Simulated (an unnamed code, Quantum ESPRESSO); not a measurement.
# Monolayer InSe: surface electronic structure, part 3 of 6

How far below the vacuum do the levels of monolayer InSe lie, and where along the normal do they sit? Spin–orbit coupling is left out of the bands unless a step names it.

From the literature, measured:
- Band energy, splitting at Gamma between upper valence band v and v1 (±3/2): 300 meV (micro-ARPES; exfoliated monolayer under graphene; 100 K; Graphene-covered monolayer; large uncertainty). “Indirect to direct gap crossover in two-dimensional InSe revealed by ARPES”, 2019, arxiv:1901.06943.

The unnamed code and Quantum ESPRESSO 7.5; DFT, LDA, plane-wave PAW, default files, scalar-relativistic (the session's first sound run).

So far, gap on the k-mesh (eV): step 3 (relaxing the atoms) 1.20; step 4 (layer-resolved bands, DOS and potential) 1.20.

### 5. The same cell in Quantum ESPRESSO

This step: DFT, LDA, plane waves, ultrasoft GBRV pseudopotentials, scalar-relativistic (Quantum ESPRESSO 7.5).

The main run's cell is run in Quantum ESPRESSO, with other potentials, to see which digits hang on the program.

scf.in

```
&control
  calculation = 'scf'
  prefix = 'pes'
  outdir = './tmp'
  pseudo_dir = './pp'
  tprnfor = .true.
/
&system
  ibrav = 0
  nat = 4
  ntyp = 2
  ecutwfc = 40.0
  ecutrho = 200.0
  occupations = 'smearing'
  nbnd = 27
  smearing = 'fd'
  degauss = 0.00147
/
&electrons
  conv_thr = 4e-09
  mixing_beta = 0.3
  electron_maxstep = 120
  mixing_mode = 'local-TF'
/
ATOMIC_SPECIES
Se 78.9710 se_lda_v1.uspp.F.UPF
In 114.8180 in_lda_v1.4.uspp.F.UPF
CELL_PARAMETERS angstrom
 4.050000000 0.000000000 0.000000000
 -2.025000000 3.507402885 0.000000000
 0.000000000 0.000000000 20.011280000
ATOMIC_POSITIONS crystal
Se 0.666666667 0.333333333 0.628247121
In 0.333333333 0.666666667 0.567910212
In 0.333333333 0.666666667 0.432089788
Se 0.666666667 0.333333333 0.371752879
K_POINTS automatic
6 6 1 0 0 0
```

Run with:

```console
$ OMP_NUM_THREADS=1 mpirun -n 8 pw.x -nk 4 -in scf.in > scf.out
```

Log:

```text
Program PWSCF v.7.5 starts

     This program is part of the open-source Quantum ESPRESSO suite
     for quantum simulation of materials; please cite
         "P. Giannozzi et al., J. Phys.:Condens. Matter 21 395502 (2009);
         "P. Giannozzi et al., J. Phys.:Condens. Matter 29 465901 (2017);
         "P. Giannozzi et al., J. Chem. Phys. 152 154105 (2020);
          URL
     in publications or presentations arising from this work. More details at

     Parallel version (MPI & OpenMP), running on       8 processor cores
     Number of MPI processes:                 8
     Threads/MPI process:                     1

     MPI processes distributed on     1 nodes
     381218 MiB available memory on the printing compute node when the environment starts

     Current dimensions of program PWSCF are:
     Max number of different atomic species (ntypx) = 10
     Max number of k-points (npk) =  40000
     Max angular momentum in pseudopotentials (lmaxx) =  4
     Message from routine setup:
     using ibrav=0 with symmetry is DISCOURAGED, use correct ibrav instead

     K-points division:     npool     =       4
     R & G space division:  proc/nbgrp/npool/nimage =       2
     Subspace diagonalization in iterative solution of the eigenvalue problem:
     a serial algorithm will be used

     Parallelization info
     --------------------
     sticks:   dense  smooth     PW     G-vecs:    dense   smooth      PW
     Min         402     324     99                45778    32844    5300
     Max         403     325    100                45797    32853    5301
     Sum         805     649    199                91575    65697   10601

     Using Slab Decomposition

     bravais-lattice index     =            0
     lattice parameter (alat)  =       7.6534  a.u.
     unit-cell volume          =    1918.2807 (a.u.)^3
     number of atoms/cell      =            4
     number of atomic types    =            2
     number of electrons       =        38.00
     number of Kohn-Sham states=           27
     kinetic-energy cutoff     =      40.0000  Ry
     charge density cutoff     =     200.0000  Ry
     scf convergence threshold =      4.0E-09
     mixing beta               =       0.3000
     number of iterations used =            8  local-TF  mixing
     Exchange-correlation=  SLA  PZ   NOGX NOGC
                           (   1   1   0   0   0   0   0)

     celldm(1)=   7.653391  celldm(2)=   0.000000  celldm(3)=   0.000000
     celldm(4)=   0.000000  celldm(5)=   0.000000  celldm(6)=   0.000000

     crystal axes: (cart. coord. in units of alat)
               a(1) = (   1.000000   0.000000   0.000000 )
               a(2) = (  -0.500000   0.866025   0.000000 )
               a(3) = (   0.000000   0.000000   4.941057 )

     reciprocal axes: (cart. coord. in units 2 pi/alat)
               b(1) = (  1.000000  0.577350 -0.000000 )
               b(2) = (  0.000000  1.154701  0.000000 )
               b(3) = (  0.000000 -0.000000  0.202386 )

     PseudoPot. # 1 for Se read from file:
     ./pp/se_lda_v1.uspp.F.UPF
     Pseudo is Ultrasoft + core correction, Zval =  6.0
     Generated by new atomic code, or converted to UPF format
     Using radial grid of  877 points,  6 beta functions with:
                l(1) =   0
                l(2) =   0
                l(3) =   1
                l(4) =   1
                l(5) =   2
                l(6) =   2
     Q(r) pseudized with  8 coefficients,  rinner =    1.300   1.300   1.300
                                                       1.300   1.300

     PseudoPot. # 2 for In read from file:
     ./pp/in_lda_v1.4.uspp.F.UPF
     Pseudo is Ultrasoft + core correction, Zval = 13.0
     Generated by new atomic code, or converted to UPF format
     Using radial grid of  889 points,  6 beta functions with:
                l(1) =   0
                l(2) =   0
                l(3) =   1
                l(4) =   1
                l(5) =   2
                l(6) =   2
     Q(r) pseudized with  6 coefficients,  rinner =    1.400   1.400   1.400
                                                       1.400   1.400

     atomic species   valence    mass     pseudopotential
     Se                6.00    78.97100     Se( 1.00)
     In               13.00   114.81800     In( 1.00)

     12 Sym. Ops. (no inversion) found

   Cartesian axes

     site n.     atom                  positions (alat units)
         1        Se     tau(   1) = (   0.5000000   0.2886751   3.1042047  )
         2        In     tau(   2) = (  -0.0000000   0.5773503   2.8060766  )
         3        In     tau(   3) = (  -0.0000000   0.5773503   2.1349802  )
         4        Se     tau(   4) = (   0.5000000   0.2886751   1.8368521  )

     number of k points=     7  Fermi-Dirac smearing, width (Ry)=  0.0015
                       cart. coord. in units 2pi/alat
        k(    1) = (   0.0000000   0.0000000   0.0000000), wk =   0.0555556
        k(    2) = (   0.0000000   0.1924501   0.0000000), wk =   0.3333333
        k(    3) = (   0.0000000   0.3849002   0.0000000), wk =   0.3333333
        k(    4) = (   0.0000000  -0.5773503   0.0000000), wk =   0.1666667
        k(    5) = (   0.1666667   0.2886751   0.0000000), wk =   0.3333333
        k(    6) = (   0.1666667   0.4811252   0.0000000), wk =   0.6666667
        k(    7) = (   0.3333333   0.5773503   0.0000000), wk =   0.1111111

     Dense  grid:    91575 G-vectors     FFT dimensions: (  36,  36, 180)

     Smooth grid:    65697 G-vectors     FFT dimensions: (  32,  32, 160)

     Initial potential from superposition of free atoms

     starting charge      34.9999, renormalised to      38.0000

     negative rho (up, down):  3.168E-04 0.000E+00
     Starting wfcs are   26 randomized atomic wfcs +    1 random wfcs

     Self-consistent Calculation

     iteration #  1     ecut=    40.00 Ry     beta= 0.30
     Davidson diagonalization with overlap
     ethr =  1.00E-02,  avg # of iterations =  5.7

     negative rho (up, down):  2.207E-05 0.000E+00

     total energy              =    -353.35963121 Ry
     estimated scf accuracy    <       4.14154757 Ry

     iteration #  2     ecut=    40.00 Ry     beta= 0.30
     Davidson diagonalization with overlap
     ethr =  1.00E-02,  avg # of iterations =  1.0

     negative rho (up, down):  1.131E-05 0.000E+00

[...]
Davidson diagonalization with overlap
     ethr =  1.98E-04,  avg # of iterations =  8.9

     negative rho (up, down):  7.365E-06 0.000E+00

     total energy              =    -352.72060593 Ry
     estimated scf accuracy    <       0.02071519 Ry

     iteration #  5     ecut=    40.00 Ry     beta= 0.30
     Davidson diagonalization with overlap
     ethr =  5.45E-05,  avg # of iterations =  2.0

     negative rho (up, down):  2.032E-06 0.000E+00

     total energy              =    -352.72472491 Ry
     estimated scf accuracy    <       0.00109190 Ry

     iteration #  6     ecut=    40.00 Ry     beta= 0.30
     Davidson diagonalization with overlap
     ethr =  2.87E-06,  avg # of iterations =  8.6

     negative rho (up, down):  1.357E-06 0.000E+00

     total energy              =    -352.72440035 Ry
     estimated scf accuracy    <       0.00069168 Ry

     iteration #  7     ecut=    40.00 Ry     beta= 0.30
     Davidson diagonalization with overlap
     ethr =  1.82E-06,  avg # of iterations =  2.6

     negative rho (up, down):  1.292E-06 0.000E+00

     total energy              =    -352.72460796 Ry
     estimated scf accuracy    <       0.00008901 Ry

     iteration #  8     ecut=    40.00 Ry     beta= 0.30
     Davidson diagonalization with overlap
     ethr =  2.34E-07,  avg # of iterations =  3.6

     negative rho (up, down):  1.049E-05 0.000E+00

     total energy              =    -352.72463642 Ry
     estimated scf accuracy    <       0.00009847 Ry

     iteration #  9     ecut=    40.00 Ry     beta= 0.30
     Davidson diagonalization with overlap
     ethr =  2.34E-07,  avg # of iterations =  3.9

     negative rho (up, down):  1.608E-04 0.000E+00

     total energy              =    -352.72462361 Ry
     estimated scf accuracy    <       0.00008417 Ry

     iteration # 10     ecut=    40.00 Ry     beta= 0.30
     Davidson diagonalization with overlap
     ethr =  2.21E-07,  avg # of iterations =  5.4

     negative rho (up, down):  4.799E-04 0.000E+00

     total energy              =    -352.72463046 Ry
     estimated scf accuracy    <       0.00002573 Ry

     iteration # 11     ecut=    40.00 Ry     beta= 0.30
     Davidson diagonalization with overlap
     ethr =  6.77E-08,  avg # of iterations =  2.7

     negative rho (up, down):  4.843E-04 0.000E+00

     total energy              =    -352.72463520 Ry
     estimated scf accuracy    <       0.00000160 Ry

     iteration # 12     ecut=    40.00 Ry     beta= 0.30
     Davidson diagonalization with overlap
     ethr =  4.22E-09,  avg # of iterations =  3.7

     negative rho (up, down):  4.145E-04 0.000E+00

     total energy              =    -352.72463541 Ry
     estimated scf accuracy    <       0.00000081 Ry

     iteration # 13     ecut=    40.00 Ry     beta= 0.30
     Davidson diagonalization with overlap
     ethr =  2.13E-09,  avg # of iterations =  2.0

     negative rho (up, down):  3.699E-04 0.000E+00

     total energy              =    -352.72463536 Ry
     estimated scf accuracy    <       0.00000010 Ry

     iteration # 14     ecut=    40.00 Ry     beta= 0.30
     Davidson diagonalization with overlap
     ethr =  2.70E-10,  avg # of iterations =  2.7

     negative rho (up, down):  3.353E-04 0.000E+00

     total energy              =    -352.72463533 Ry
     estimated scf accuracy    <       0.00000004 Ry

     iteration # 15     ecut=    40.00 Ry     beta= 0.30
     Davidson diagonalization with overlap
     ethr =  1.03E-10,  avg # of iterations =  2.3

     negative rho (up, down):  3.300E-04 0.000E+00

     End of self-consistent calculation

          k = 0.0000 0.0000 0.0000 (  8231 PWs)   bands (ev):

   -15.5440 -15.2988 -15.2988 -15.1844 -15.1844 -15.1832 -15.1832 -15.0010
   -14.9759 -14.9759 -14.1824 -13.9678  -6.8958  -4.3641  -2.1270  -2.1270
    -2.0267  -2.0267  -1.4338  -0.1475   1.0399   3.2926   3.2926   4.1552
     4.3111   4.6337   4.6337

          k = 0.0000 0.1925 0.0000 (  8207 PWs)   bands (ev):

   -15.5451 -15.3889 -15.3097 -15.2973 -15.1945 -15.1682 -15.1645 -15.0229
   -14.9781 -14.8914 -13.9012 -13.7206  -6.8062  -4.6331  -3.3339  -3.0029
    -2.4502  -2.3077  -1.3344   0.9189   1.7235   2.7223   3.5848   3.7428
     4.4456   4.6852   5.2199

          k = 0.0000 0.3849 0.0000 (  8170 PWs)   bands (ev):

   -15.5942 -15.4664 -15.4606 -15.2984 -15.2108 -15.1311 -15.1274 -15.0370
   -14.9820 -14.8229 -13.3272 -13.1961  -6.9642  -5.8139  -4.2216  -3.1364
    -2.9863  -2.7837  -1.7693   0.9050   1.0992   3.1363   3.3033   3.8003
     5.1473   5.2678   6.0839

          k = 0.0000-0.5774 0.0000 (  8190 PWs)   bands (ev):

   -15.6385 -15.5171 -15.4709 -15.3002 -15.2185 -15.1112 -15.1093 -15.0433
   -14.9836 -14.7985 -13.0016 -12.8993  -7.3236  -6.4698  -4.0395  -3.2178
    -2.9918  -2.9641  -2.3914   0.7543   0.8291   2.7942   3.0903   3.7873
     5.7046   6.1951   6.3111

          k = 0.1667 0.2887 0.0000 (  8192 PWs)   bands (ev):

   -15.5710 -15.4583 -15.4258 -15.3021 -15.2008 -15.1477 -15.1416 -15.0296
   -14.9838 -14.8373 -13.4776 -13.3343  -6.8304  -5.4026  -3.9737  -3.2794
    -3.1262  -3.0075  -1.5187   1.6142   1.8197   2.6615   3.6515   3.7401
     4.3458   5.1187   5.4607

          k = 0.1667 0.4811 0.0000 (  8184 PWs)   bands (ev):

   -15.6271 -15.5102 -15.4721 -15.3108 -15.2050 -15.1276 -15.1200 -15.0314
   -14.9909 -14.8015 -13.0061 -12.9034  -7.1692  -6.2501  -4.2135  -3.7204
    -3.6215  -2.8488  -2.1893   1.3419   1.5473   2.8360   3.4978   3.7603
     5.1126   6.0429   6.0614

          k = 0.3333 0.5774 0.0000 (  8208 PWs)   bands (ev):

   -15.6379 -15.5287 -15.4732 -15.3221 -15.1918 -15.1385 -15.1204 -15.0123
   -15.0096 -14.7943 -12.8343 -12.7478  -7.1960  -6.3148  -4.7688  -4.3946
    -3.2485  -2.7107  -2.5899   1.1874   1.8461   2.7200   3.7933   4.8059
     5.7779   6.1425   6.4767

     the Fermi energy is    -0.7111 ev

!    total energy              =    -352.72463534 Ry
     estimated scf accuracy    <          1.5E-09 Ry
     smearing contrib. (-TS)   =      -0.00000000 Ry
     internal energy E=F+TS    =    -352.72463534 Ry

     The total energy is F=E-TS. E is the sum of the following terms:
     one-electron contribution =   -1126.09968499 Ry
     hartree contribution      =     577.93691576 Ry
     xc contribution           =    -132.96092123 Ry
     ewald contribution        =     328.39905513 Ry

     convergence has been achieved in  15 iterations

     negative rho (up, down):  3.300E-04 0.000E+00

     Forces acting on atoms (cartesian axes, Ry/au):

     atom    1 type  1   force =    -0.00000000   -0.00000000    0.00333651
     atom    2 type  2   force =     0.00000000    0.00000000    0.00209581
     atom    3 type  2   force =     0.00000000    0.00000000   -0.00209581
     atom    4 type  1   force =    -0.00000000   -0.00000000   -0.00333651

     Total force =     0.005572     Total SCF correction =     0.000132

     XML data file, charge density, pseudopotentials, collected wavefunctions

     Called by init_run:

     Called by electrons:

     Called by c_bands:

     Called by *egterg:

     Called by h_psi:

     General routines

     Parallel routines

=------------------------------------------------------------------------------=
   JOB DONE.
=------------------------------------------------------------------------------=
```

Numbers from this step:

```
free energy       : -4799.0631 eV
Fermi energy      : -0.7111 eV
gap on the k-mesh : 1.187 eV
```

### 6. Quantum ESPRESSO: planar potential

pp.x writes the bare plus Hartree potential and average.x takes its planar mean, whose flat part in the vacuum is the vacuum level.

pp.in

```
&inputpp
  prefix = 'pes'
  outdir = './tmp'
  filplot = 'v.dat'
  plot_num = 11
/
```

average.in

```
1
v.dat
1.0
400
3
3.779
```

Run with:

```console
$ OMP_NUM_THREADS=1 pp.x -in pp.in > pp.out
$ OMP_NUM_THREADS=1 average.x < average.in > average.out
```

Log:

```text
[banner, memory and clock lines left out]
Program POST-PROC v.7.5 starts

          URL

     ./tmp/pes.save/

     IMPORTANT: XC functional enforced from input :
     Exchange-correlation= PZ
                           (   1   1   0   0   0   0   0)
     Any further DFT definition will be discarded
     Please, verify this is what you really want

     G-vector sticks info

     negative rho (up, down):  3.300E-04 0.000E+00

     Calling punch_plot, plot_num =  11
     Writing data to file  v.dat
     Message from routine chdens:
     namelist plot not found or invalid, exiting
```

Numbers from this step:

```yaml
ionisation_potential_upper_face: 6.032 eV
upper_vacuum_level_less_the_lowest_empty_level_kohn_sham_affinity: 4.846 eV
ionisation_potential_lower_face: 6.032 eV
```

From the valence-band maximum. Planar mean, electrostatic potential against z:

z (Å), planar mean, electrostatic potential (eV) and a bar from the least value:
```
      0.0        6.0 ##############################
      0.5        6.0 ##############################
      1.0        6.0 ##############################
      1.5        6.0 ##############################
      2.0        6.0 ##############################
      2.5        6.0 ##############################
      3.0        6.0 ##############################
      3.5        6.0 ##############################
      4.0        6.0 ##############################
      4.5        6.0 ##############################
      5.0        6.0 ##############################
      5.5        5.9 ##############################
      6.0        5.5 #############################
      6.5        3.6 ##########################
      7.0       -3.6 ############
      7.5      -10.2 
      8.0       -8.2 ####
      8.5       -9.1 ##
      9.0       -6.5 #######
      9.5        0.5 ####################
     10.0        3.2 #########################
     10.5        0.6 ####################
     11.0       -6.3 #######
     11.5       -9.2 ##
     12.0       -8.1 ####
     12.5      -10.2 
     13.0       -3.8 ############
     13.5        3.6 #########################
     14.0        5.5 #############################
     14.5        5.9 ##############################
     15.0        6.0 ##############################
     15.5        6.0 ##############################
     16.0        6.0 ##############################
     16.5        6.0 ##############################
     17.0        6.0 ##############################
     17.5        6.0 ##############################
     18.0        6.0 ##############################
     18.5        6.0 ##############################
     19.0        6.0 ##############################
     19.5        6.0 ##############################
```

(Part 3 of 6 ends here.)

[Logs are printed without paths, hosts, clocks, repeated set-up lines and the standing remarks that a program may print on its own settings, such as how far it seeks lower states.]

[Hosts, paths, dates, database ids (printed as entryN), source tags and the programs' standing remarks are cut or masked in the printed files.]

[Maps of the electrostatic potential energy from the unnamed code leave out the sawtooth potential of an applied field or a dipole correction, so their vacuum need not be flat; work functions include it.]
